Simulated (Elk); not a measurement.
## BeSe (F-43m): refractive index against wavelength

The refractive index of BeSe (F-43m) below the direct gap (4.49 eV on the mesh) is read from one computed spectrum, n = √(Re ε).

Cell: a, b, c = 3.585, 3.585, 3.585 Å (primitive vectors), 2 atoms.

Method: Elk 11.2.3 (patched build), LDA, independent particles, k-mesh 11×11×11, Lorentzian half width 0.15 eV.

Launch of the response step: `OMP_NUM_THREADS=4 elk`. The run took 27 s, its band step included, on 4 threads of Arm Neoverse N1, with other jobs on the host.

```tsv
wavelength (nm)	photon energy E (eV)	n
1064	1.165	2.6135
850	1.459	2.6346
700	1.771	2.6633
633	1.959	2.6841
532	2.331	2.7342
450	2.755	?
405	3.061	2.8790
```

In the single-oscillator model n² − 1 = E₀E_d/(E₀² − E²), so 1/(n² − 1) = E₀/E_d − E²/(E₀E_d) is linear in E².

Working, on the rows shown:

| x = E² (eV²) | y = 1/(n² − 1) |
| --- | --- |
| 1.35784 | 0.171515 |
| 2.12762 | 0.168319 |
| 3.13716 | 0.164118 |
| 3.83641 | 0.161176 |
| 5.43137 | 0.15442 |
| 9.37179 | 0.1372 |

Means: x̄ = 4.2104, ȳ = 0.15946. Σ(x − x̄)(y − ȳ) = -0.1795, Σ(x − x̄)² = 41.9. Slope = -0.1795 / 41.9 = -0.004285; intercept = ȳ − slope · x̄ = 0.1775. Turned back into n, the line misses the rows shown by at most 0.0015.

Q: Predict the last column of the withheld row from the fit.

A: At x = 7.5912 the line gives y = 0.14497, that is 2.8103. The run gave 2.8094, so the interpolation is off by 0.00092, 0.3 % of the range in the table.

Refitted with all rows, the slope is -0.004279 and the intercept 0.17749. These give E₀ = √(intercept/−slope) = 6.44 eV and E_d = E₀/intercept = 36.3 eV; E₀ is 1.4 times the direct gap. The electronic limit at long wavelengths, without lattice vibrations, is n = √(1 + 1/intercept) = 2.576. The cell comes from an older database entry, whose edges can be off by a per cent or so. Excitons are left out and so are local fields; LDA gaps are as a rule too small. The values come from a sum over the points of one k-mesh and carry its error, which grows as the direct gap shrinks. Spin-orbit coupling is left out.

[Logs are printed without paths, hosts, clocks, repeated set-up lines and the standing remarks that a program may print on its own settings, such as how far it seeks lower states.]
